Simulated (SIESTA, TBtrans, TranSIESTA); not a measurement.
# Transport through 1,5-pentanedithiolate between adatoms on two Au(111) faces, 3 x 3 cell (relaxed at zero bias, lead layers held), part 3 of 4

The experiment to be met: conductance 8.3e-4 G₀ ± 6.5e-5 at 300 K (scanning-tunnelling-microscope break junction, peak of the conductance histogram; Charge Transport in Single Au|Alkanedithiol|Au Junctions: Coordination Geometries and Conformational Degrees of Freedom (2008), arxiv:0802.2407). Aim: how much does the transmission of 1,5-pentanedithiolate between adatoms on two Au(111) faces, 3 x 3 cell (relaxed at zero bias, lead layers held) hang on the level of theory, and what does each level cost? The current runs along the third cell vector; the first and last atoms are layers of the leads.

SIESTA 5.4.2, TBtrans 5.4.2 and TranSIESTA 5.4.2; PBE, numerical atomic orbitals (DZP, SZP on the leads), PseudoDojo norm-conserving files converted to PSML; other levels are named step by step (the session's first sound run).

So far, transmission at the Fermi level: step 5 (T(E) at 0 V, 91 atoms, case PBE, DZP, SZP on leads, periodic) 0.00506. Also open channels of the lead: step 5 7.69.

## Step 7: T(E) at 0 V, 27 atoms, case leads gold chains, as built

This step: PBE, numerical atomic orbitals (DZP), PseudoDojo norm-conserving files converted to PSML; open system by non-equilibrium Green functions (TBtrans 5.4.2).

Input file TBT.fdf:

```
TS.Voltage 0 eV
%block TBT.k
  1 0 0 0.0
  0 1 0 0.0
  0 0 1 0.0
%endblock TBT.k
%block TBT.Contour.line
  from -2.0125 eV to 2.0125 eV
  delta 0.025 eV
  method mid-rule
%endblock TBT.Contour.line
TBT.T.Bulk true
TBT.DOS.Gf true
TBT.T.Eig 3
TBT.Elecs.Eta 0.0001 eV
TBT.DOS.A true
TBT.Current.Orb true
%include DEV.fdf
```

Started as:

```console
OMP_NUM_THREADS=1 mpirun -n 8 tbtrans TBT.fdf > chain.tbt0.out
```

Log:

```text
[set-up: chosen lines alone; mixer, timer, moment and ruler lines and repeats of a warning are left out throughout]
                           *  WELCOME TO TBtrans  *
reinit: Reading from file TBT.fdf
reinit: System Label: DEV
tbt: Number of transport k-points = 1
tbt: Electronic temperature (reference)             =  300.0000 K
tbt: No applied bias
tbt:           >> Electrodes <<
tbt: >> Left
tbt:   Chemical shift                               =    0.000000 eV
tbt:   Electronic temperature                       =  300.000000 K
[...]
tbt:   Electronic temperature                       =  300.000000 K
tbt:   Electrode self-energy imaginary Eta          =  0.1000E-03 eV
ts:              >> TBtrans contour <<
 Left principal cell is perfect!
 Right principal cell is perfect!
Region (21): [A]-device
  [ 4 -- 24 ]
  [ 1 -- 3 ]
  [ 4 -- 6 ]
  [ 25 -- 27 ]
  [ 22 -- 24 ]
Region (4): [TRI] device region
tbt: [memory] sum of electrode and sparse: 1.777 MB
tbt: Estimated file size of DEV.TBT.nc: 17.274 MB
[...]
Currents (ensure entire Fermi function window):
Left -> Right, V [V] / I [A]:  0.00000     V /  0.00000     A
Left -> Right, V [V] / P [W]:  0.00000     V /  0.00000     W
```

Wall time 1.9 s (8 MPI ranks of Arm Neoverse N1, shared host); peak memory 0.26 GiB.

One spin. The transmission by energy, zero at the Fermi level:

energy (eV), log10 transmission and a bar from the least value:
```
   -2.000       -1.6 ######################
   -1.900       -1.0 #########################
   -1.800       -0.4 ############################
   -1.775       -0.4 ############################
   -1.700       -0.5 ###########################
   -1.600       -1.3 ########################
   -1.500       -2.0 ####################
   -1.400       -2.6 ##################
   -1.300       -3.0 ################
   -1.200       -3.3 ###############
   -1.100       -3.3 ###############
   -1.000       -3.3 ###############
   -0.900       -3.1 ###############
   -0.800       -2.9 ################
   -0.700       -2.7 #################
   -0.600       -2.4 ###################
   -0.500       -1.9 #####################
   -0.400       -1.0 #########################
   -0.300        0.0 ##############################
   -0.200        0.0 ##############################
   -0.100       -1.2 ########################
    0.000       -2.3 ###################
    0.100       -3.0 ################
    0.200       -3.7 ############
    0.300       -4.6 ########
    0.400       -5.9 ##
    0.500       -4.5 ########
    0.600       -4.2 ##########
    0.700       -4.0 ###########
    0.800       -4.0 ###########
    0.900       -4.0 ###########
    1.000       -4.1 ##########
    1.100       -4.4 #########
    1.200       -4.7 ########
    1.300       -5.2 #####
    1.400       -6.3 
    1.500       -6.1 #
    1.600       -5.2 #####
    1.700       -4.9 #######
    1.800       -4.7 ########
    1.900       -4.5 #########
    2.000       -4.4 #########
```

The conductance is 0.0118 G0, 2.3 times that of the case PBE, DZP, SZP on leads, periodic. That is a thermal mean; T at the Fermi level itself gives 0.00488 G0. The thermopower is positive, since T(E) falls through the Fermi level.

## Step 8: Self-consistent junction, 0 V, 91 atoms, case basis SZ, basis lead SZ

This step: PBE, numerical atomic orbitals (SZ, SZ on the leads), PseudoDojo norm-conserving files converted to PSML; periodic run of the junction (SIESTA 5.4.2).

System of this step: 1,5-pentanedithiolate between adatoms on two Au(111) faces, 3 x 3 cell as built, then relaxed. The cell holds 91 atoms: 74 Au, 2 S, 10 H and 5 C. Cell: a = 8.846 Å, b = 8.846 Å, c = 30.014 Å, α = 90.0°, β = 90.0°, γ = 60.0°. Regions: left electrode layer, 27 atoms (27 Au); scattering region, 37 atoms (20 Au, 2 S, 10 H and 5 C); right electrode layer, 27 atoms (27 Au). The structure's axis is c.

Changed here: basis SZ, basis lead SZ. A smaller basis is cheaper as a rule and a larger one more complete; the conductance shows what that is worth. The electrode was run again at this level first.

Input file DEV.fdf:

```
SystemLabel DEV
NumberOfAtoms 91
NumberOfSpecies 4
%block ChemicalSpeciesLabel
  1 79 Au
  2 16 S
  3 1 H
  4 6 C
%endblock ChemicalSpeciesLabel
LatticeConstant 1.0 Ang
%block LatticeVectors
  8.845906 0.000000 0.000000
  4.422953 7.660779 0.000000
  0.000000 0.000000 30.014207
%endblock LatticeVectors
AtomicCoordinatesFormat Ang
%block AtomicCoordinatesAndAtomicSpecies
  0.000000 0.000000 1.203775 1
  1.474318 2.553593 1.203775 1
  2.948635 5.107186 1.203775 1
  2.948635 0.000000 1.203775 1
  4.422953 2.553593 1.203775 1
  5.897271 5.107186 1.203775 1
  5.897271 0.000000 1.203775 1
  7.371588 2.553593 1.203775 1
  8.845906 5.107186 1.203775 1
  1.474318 0.851198 3.611326 1
  2.948635 3.404791 3.611326 1
  4.422953 5.958384 3.611326 1
  4.422953 0.851198 3.611326 1
  5.897271 3.404791 3.611326 1
  7.371588 5.958384 3.611326 1
  7.371588 0.851198 3.611326 1
  8.845906 3.404791 3.611326 1
  10.320223 5.958384 3.611326 1
  2.948635 1.702395 6.018877 1
  4.422953 4.255988 6.018877 1
  5.897271 6.809581 6.018877 1
  5.897271 1.702395 6.018877 1
  7.371588 4.255988 6.018877 1
  8.845906 6.809581 6.018877 1
  8.845906 1.702395 6.018877 1
  10.320223 4.255988 6.018877 1
  11.794541 6.809581 6.018877 1
  4.419356 2.518004 8.113251 1
  3.873517 4.762929 8.687651 2
  6.087721 4.818199 9.768829 3
[... 55 atom lines left out ...]
  5.897271 1.702395 28.810432 1
  7.371588 4.255988 28.810432 1
  8.845906 6.809581 28.810432 1
  8.845906 1.702395 28.810432 1
  10.320223 4.255988 28.810432 1
  11.794541 6.809581 28.810432 1
%endblock AtomicCoordinatesAndAtomicSpecies
XC.Functional GGA
XC.Authors PBE
PAO.BasisSize SZ
PAO.EnergyShift 0.01 Ry
PAO.SplitNorm 0.15
Mesh.Cutoff 300 Ry
ElectronicTemperature 300 K
Spin non-polarized
MaxSCFIterations 200
SCF.MustConverge true
SCF.DM.Tolerance 0.0001
SCF.H.Tolerance 0.001 eV
SCF.Mixer.Method Pulay
SCF.Mixer.Weight 0.05
SCF.Mixer.History 10
WriteMullikenPop 1
%block PAO.BasisSizes
  Au SZ
%endblock PAO.BasisSizes
%block kgrid.MonkhorstPack
  4 0 0 0.0
  0 4 0 0.0
  0 0 2 0.0
%endblock kgrid.MonkhorstPack
%block TS.Elecs
  Left
  Right
%endblock TS.Elecs
%block TS.Elec.Left
  HS ELEC.TSHS
  chemical-potential Left
  semi-inf-direction -A3
  electrode-position 1
  bulk false
  Eta 0.0001 eV
  Out-of-core true
  tbt.Out-of-core false
%endblock TS.Elec.Left
%block TS.Elec.Right
  HS ELEC.TSHS
  chemical-potential Right
  semi-inf-direction +A3
  electrode-position end -1
  bulk false
  Eta 0.0001 eV
  Out-of-core true
  tbt.Out-of-core false
%endblock TS.Elec.Right
%block TS.ChemPots
  Left
  Right
%endblock TS.ChemPots
%block TS.ChemPot.Left
  mu V/2
  contour.eq
    begin
      C-Left
      T-Left
    end
%endblock TS.ChemPot.Left
%block TS.Contour.C-Left
  part circle
  from -130.0 eV + V/2 to -10 kT + V/2
  points 40
  method g-legendre
%endblock TS.Contour.C-Left
%block TS.Contour.T-Left
  part tail
  from prev to inf
  points 10
  method g-fermi
%endblock TS.Contour.T-Left
%block TS.ChemPot.Right
  mu -V/2
  contour.eq
    begin
      C-Right
      T-Right
    end
%endblock TS.ChemPot.Right
%block TS.Contour.C-Right
  part circle
  from -130.0 eV - V/2 to -10 kT - V/2
  points 40
  method g-legendre
%endblock TS.Contour.C-Right
%block TS.Contour.T-Right
  part tail
  from prev to inf
  points 10
  method g-fermi
%endblock TS.Contour.T-Right
TS.Elecs.Neglect.Principal true
TS.Contours.Eq.Pole 2.5 eV
%block TS.Contours.nEq
  neq
%endblock TS.Contours.nEq
%block TS.Contour.nEq.neq
  part line
  from -|V|/2 - 5 kT to |V|/2 + 5 kT
  delta 0.02 eV
  method mid-rule
%endblock TS.Contour.nEq.neq
SaveElectrostaticPotential true
DM.UseSaveDM true
SolutionMethod diagon
TS.HS.Save true
```

Started as:

```console
OMP_NUM_THREADS=1 mpirun -n 8 siesta DEV.fdf > sz.scf0.out
```

Log:

```text
[...]
initatomlists: Number of atoms, orbitals, and projectors:     91   778  1976
siesta: k-grid: Number of k-points = 23
Attempting to read DM from file... Failed...
InitMesh: MESH = 80 x 80 x 320 = 2048000
[...]
iscf     Eharris(eV)        E_KS(eV)     FreeEng(eV)     dDmax    Ef(eV) dHmax(eV)
[...]
scf:   17  -299533.418440  -299533.418486  -299533.439686  0.000944  1.353427  0.011551
   scf:   18  -299533.418550  -299533.418522  -299533.439695  0.000518  1.353856  0.001855
   scf:   19  -299533.418519  -299533.418521  -299533.439696  0.000052  1.353942  0.001169
   scf:   20  -299533.418521  -299533.418521  -299533.439696  0.000042  1.354051  0.000781
[...]
SCF Convergence by DM+H criterion
max |DM_out - DM_in|         :     0.0000421160
max |H_out - H_in|      (eV) :     0.0007810213
SCF cycle converged after 20 iterations
siesta:         Total = -299533.418521
siesta:         Fermi =       1.354051
dhscf: Vacuum level (max, mean) =    2.720497    2.263368 eV
Job completed
```

Elapsed: 6.3 min, on 8 MPI ranks; peak memory 1.7 GiB.

The largest force on an atom between the electrode layers is 2.7 eV/Å.

## Step 9: T(E) at 0 V, 91 atoms, case basis SZ, basis lead SZ

This step: PBE, numerical atomic orbitals (SZ, SZ on the leads), PseudoDojo norm-conserving files converted to PSML; Hamiltonian of the periodic cell between leads' self-energies (TBtrans 5.4.2).

Input file TBT.fdf:

```
TS.Voltage 0 eV
TBT.HS DEV.TSHS
%block TBT.k
  4 0 0 0.0
  0 4 0 0.0
  0 0 1 0.0
%endblock TBT.k
%block TBT.Contour.line
  from -1.02 eV to 1.02 eV
  delta 0.04 eV
  method mid-rule
%endblock TBT.Contour.line
TBT.T.Bulk true
TBT.DOS.Gf true
TBT.T.Eig 3
TBT.Elecs.Eta 0.0001 eV
%include DEV.fdf
```

Started as:

```console
OMP_NUM_THREADS=1 mpirun -n 8 tbtrans TBT.fdf > sz.tbt0.out
```

Log:

```text
[set-up: chosen lines alone; mixer, timer, moment and ruler lines and repeats of a warning are left out throughout]
                           *  WELCOME TO TBtrans  *
reinit: Reading from file TBT.fdf
reinit: System Label: DEV
tbt: Number of transport k-points = 10
tbt: Electronic temperature (reference)             =  300.0000 K
tbt: No applied bias
tbt:           >> Electrodes <<
tbt: >> Left
tbt:   Chemical shift                               =    0.000000 eV
tbt:   Electronic temperature                       =  300.000000 K
[...]
tbt:   Electronic temperature                       =  300.000000 K
tbt:   Electrode self-energy imaginary Eta          =  0.1000E-03 eV
ts:              >> TBtrans contour <<
 Left principal cell is perfect!
 Right principal cell is perfect!
Region (37): [A]-device
  [ 28 -- 64 ]
  [ 1 -- 27 ]
  [ 28 -- 35 ]
  [ 65 -- 91 ]
  [ 47 -- 64 ]
Region (3): [TRI] device region
tbt: [memory] sum of electrode and sparse: 14.967 MB
tbt: Estimated file size of DEV.TBT.nc: 1.535 MB
[...]
Currents (ensure entire Fermi function window):
Left -> Right, V [V] / I [A]:  0.00000     V /  0.00000     A
Left -> Right, V [V] / P [W]:  0.00000     V /  0.00000     W
```

Wall time 4 min (8 MPI ranks); peak memory 0.56 GiB.

One spin. Table of transmission by energy, zero at the Fermi level:

energy (eV), transmission and a bar from the least value:
```
   -1.000    0.00354 ##############################
   -0.960    0.00332 ###########################
   -0.880    0.00294 ######################
   -0.840    0.00278 ####################
   -0.800    0.00264 ##################
   -0.720    0.00239 ##############
   -0.680    0.00228 #############
   -0.640    0.00218 ############
   -0.560    0.00201 #########
   -0.520    0.00194 ########
   -0.440    0.00180 ######
   -0.400    0.00174 ######
   -0.360    0.00170 #####
   -0.280    0.00161 ####
   -0.240    0.00158 ###
   -0.200    0.00154 ###
   -0.120    0.00148 ##
   -0.080    0.00146 ##
   -0.040    0.00144 ##
    0.000    0.00142 #
    0.040    0.00140 #
    0.080    0.00138 #
    0.120    0.00137 #
    0.200    0.00135 
    0.240    0.00134 
    0.280    0.00133 
    0.360    0.00133 
    0.400    0.00133 
    0.440    0.00132 
    0.520    0.00133 
    0.560    0.00133 
    0.640    0.00137 #
    0.680    0.00138 #
    0.720    0.00140 #
    0.800    0.00145 ##
    0.840    0.00147 ##
    0.880    0.00150 ##
    0.960    0.00157 ###
    1.000    0.00160 ####
```

The conductance is 0.00142 G0, 0.28 times that of the case PBE, DZP, SZP on leads, periodic. At the Fermi level one eigenchannel carries it, with T = 0.0014 (means over the transverse mesh). The thermopower is positive, since T(E) falls through the Fermi level.

## Step 10: The junction at zero bias, 91 atoms, case functional LDA

This step: LDA, numerical atomic orbitals (DZP, SZP on the leads), PseudoDojo norm-conserving files converted to PSML; periodic run of the junction (SIESTA 5.4.2).

Changed here: functional LDA. The functional moves the levels of the channel against the Fermi level. The electrode was run again at this level first.

Edit DEV.fdf of step 8 so:

```diff
@@ -55,5 +55,5 @@
 %endblock AtomicCoordinatesAndAtomicSpecies
-XC.Functional GGA
-XC.Authors PBE
-PAO.BasisSize SZ
+XC.Functional LDA
+XC.Authors PW92
+PAO.BasisSize DZP
 PAO.EnergyShift 0.01 Ry
@@ -72,3 +72,3 @@
 %block PAO.BasisSizes
-  Au SZ
+  Au SZP
 %endblock PAO.BasisSizes
```

Started as:

```console
OMP_NUM_THREADS=1 mpirun -n 8 siesta DEV.fdf > lda.scf0.out
```

Log:

```text
[...]
initatomlists: Number of atoms, orbitals, and projectors:     91  1103  1976
siesta: k-grid: Number of k-points = 23
Attempting to read DM from file... Failed...
InitMesh: MESH = 80 x 80 x 320 = 2048000
[...]
iscf     Eharris(eV)        E_KS(eV)     FreeEng(eV)     dDmax    Ef(eV) dHmax(eV)
[...]
scf:   23  -298546.545526  -298546.545524  -298546.611781  0.000035 -2.730440  0.003250
   scf:   24  -298546.545526  -298546.545526  -298546.611785  0.000073 -2.730414  0.001677
   scf:   25  -298546.545526  -298546.545526  -298546.611786  0.000022 -2.730391  0.001380
   scf:   26  -298546.545520  -298546.545523  -298546.611787  0.000036 -2.730329  0.000745
[...]
SCF Convergence by DM+H criterion
max |DM_out - DM_in|         :     0.0000356813
max |H_out - H_in|      (eV) :     0.0007453839
SCF cycle converged after 26 iterations
siesta:         Total = -298546.545523
siesta:         Fermi =      -2.730329
dhscf: Vacuum level (max, mean) =    1.609817    1.204669 eV
Job completed
```

The job ended after 19 min (8 MPI ranks; peak memory 2.1 GiB).

The largest force on an atom between the electrode layers is 1.7 eV/Å; atoms there that the relaxation held count too.

## Step 11: T(E) at 0 V, 91 atoms, case functional LDA

This step: LDA, numerical atomic orbitals (DZP, SZP on the leads), PseudoDojo norm-conserving files converted to PSML; Hamiltonian of the periodic cell between leads' self-energies (TBtrans 5.4.2).

TBT.fdf is that of step 9.

Started as:

```console
OMP_NUM_THREADS=1 mpirun -n 8 tbtrans TBT.fdf > lda.tbt0.out
```

Log:

```text
[set-up: chosen lines alone; mixer, timer, moment and ruler lines and repeats of a warning are left out throughout]
                           *  WELCOME TO TBtrans  *
reinit: Reading from file TBT.fdf
reinit: System Label: DEV
tbt: Number of transport k-points = 10
tbt: Electronic temperature (reference)             =  300.0000 K
tbt: No applied bias
tbt:           >> Electrodes <<
tbt: >> Left
tbt:   Chemical shift                               =    0.000000 eV
tbt:   Electronic temperature                       =  300.000000 K
[...]
tbt:   Electronic temperature                       =  300.000000 K
tbt:   Electrode self-energy imaginary Eta          =  0.1000E-03 eV
ts:              >> TBtrans contour <<
 Left principal cell is perfect!
 Right principal cell is perfect!
Region (37): [A]-device
  [ 28 -- 64 ]
  [ 1 -- 27 ]
  [ 28 -- 35 ]
  [ 65 -- 91 ]
  [ 47 -- 64 ]
Region (3): [TRI] device region
tbt: [memory] sum of electrode and sparse: 29.038 MB
tbt: Estimated file size of DEV.TBT.nc: 2.170 MB
[...]
Currents (ensure entire Fermi function window):
Left -> Right, V [V] / I [A]:  0.00000     V /  0.00000     A
Left -> Right, V [V] / P [W]:  0.00000     V /  0.00000     W
```

It took 8.3 min on 8 MPI ranks; peak memory 0.8 GiB.

One spin. Transmission against energy, zero at the Fermi level:

energy (eV), transmission and a bar:
```
   -1.000     0.0670 ##############################
   -0.960     0.0631 ############################
   -0.880     0.0526 #######################
   -0.840     0.0471 #####################
   -0.800     0.0417 ##################
   -0.720     0.0321 ##############
   -0.680     0.0277 ###########
   -0.640     0.0240 ##########
   -0.560     0.0182 #######
   -0.520     0.0158 ######
   -0.440     0.0120 ####
   -0.400     0.0106 ###
   -0.360     0.0094 ###
   -0.280     0.0077 ##
   -0.240     0.0071 ##
   -0.200     0.0067 ##
   -0.120     0.0062 #
   -0.080     0.0060 #
   -0.040     0.0058 #
    0.000     0.0055 #
    0.040     0.0052 #
    0.080     0.0048 #
    0.120     0.0044 #
    0.200     0.0037 
    0.240     0.0037 
    0.280     0.0040 
    0.360     0.0051 #
    0.400     0.0055 #
    0.440     0.0057 #
    0.520     0.0054 #
    0.560     0.0052 #
    0.640     0.0047 #
    0.680     0.0045 #
    0.720     0.0042 
    0.800     0.0039 
    0.840     0.0037 
    0.880     0.0036 
    0.960     0.0033 
    1.000     0.0032
```

The conductance is 0.00548 G0, 8.8 % over that of the case PBE, DZP, SZP on leads, periodic. At the Fermi level one eigenchannel carries it, with T = 0.0055 (means over the transverse mesh). The thermopower is positive, since T(E) falls through the Fermi level.

## Step 12: Transmission at zero bias, 91 atoms, case transverse k mesh 1×1

This step: PBE, numerical atomic orbitals (DZP, SZP on the leads), PseudoDojo norm-conserving files converted to PSML; Hamiltonian of the periodic cell between leads' self-energies (TBtrans 5.4.2).

Changed here: transverse k mesh 1×1. Tunnelling and scattering vary across the zone, so the transverse mesh is tested.

Edit TBT.fdf of step 11 so:

```diff
@@ -3,4 +3,4 @@
 %block TBT.k
-  4 0 0 0.0
-  0 4 0 0.0
+  1 0 0 0.0
+  0 1 0 0.0
   0 0 1 0.0
```

Started as:

```console
OMP_NUM_THREADS=1 mpirun -n 8 tbtrans TBT.fdf > gamma.tbt0.out
```

Log:

```text
[set-up: chosen lines alone; mixer, timer, moment and ruler lines and repeats of a warning are left out throughout]
                           *  WELCOME TO TBtrans  *
reinit: Reading from file TBT.fdf
reinit: System Label: DEV
tbt: Number of transport k-points = 1
tbt: Electronic temperature (reference)             =  300.0000 K
tbt: No applied bias
tbt:           >> Electrodes <<
tbt: >> Left
tbt:   Chemical shift                               =    0.000000 eV
tbt:   Electronic temperature                       =  300.000000 K
[...]
tbt:   Electronic temperature                       =  300.000000 K
tbt:   Electrode self-energy imaginary Eta          =  0.1000E-03 eV
ts:              >> TBtrans contour <<
 Left principal cell is perfect!
 Right principal cell is perfect!
Region (37): [A]-device
  [ 28 -- 64 ]
  [ 1 -- 27 ]
  [ 28 -- 35 ]
  [ 65 -- 91 ]
  [ 47 -- 64 ]
Region (3): [TRI] device region
tbt: [memory] sum of electrode and sparse: 29.036 MB
tbt: Estimated file size of DEV.TBT.nc: 232.957 kB
[...]
Currents (ensure entire Fermi function window):
Left -> Right, V [V] / I [A]:  0.00000     V /  0.00000     A
Left -> Right, V [V] / P [W]:  0.00000     V /  0.00000     W
```

Wall time 52 s (8 MPI ranks); peak memory 0.8 GiB.

One spin. The transmission by energy, zero at the Fermi level:

energy (eV), transmission and a bar:
```
   -1.000     0.0501 ##############################
   -0.920     0.0366 ######################
   -0.800     0.0220 #############
   -0.720     0.0154 #########
   -0.600     0.0048 ##
   -0.520     0.0023 #
   -0.440     0.0013 
   -0.320     0.0015 
   -0.240     0.0034 #
   -0.160     0.0075 ####
   -0.040     0.0144 ########
    0.000     0.0157 #########
    0.040     0.0162 #########
    0.160     0.0148 ########
    0.240     0.0130 #######
    0.320     0.0112 ######
    0.440     0.0090 #####
    0.520     0.0079 ####
    0.600     0.0070 ###
    0.720     0.0059 ###
    0.800     0.0054 ###
    0.920     0.0047 ##
    1.000     0.0044 ##
```

The conductance is 0.0151 G0, 3.0 times that of the case PBE, DZP, SZP on leads, periodic. At the Fermi level one eigenchannel carries it, with T = 0.016.

[end of part 3 of 4]

[Logs are printed without paths, hosts, clocks, repeated set-up lines and the standing remarks that a program may print on its own settings, such as how far it seeks lower states.]

[Hosts, paths, dates, database ids (printed as entryN), source tags and the programs' standing remarks are cut or masked in the printed files.]

[The hand estimate by Mott's formula is printed only where it lies within 25 % of the full integral.]
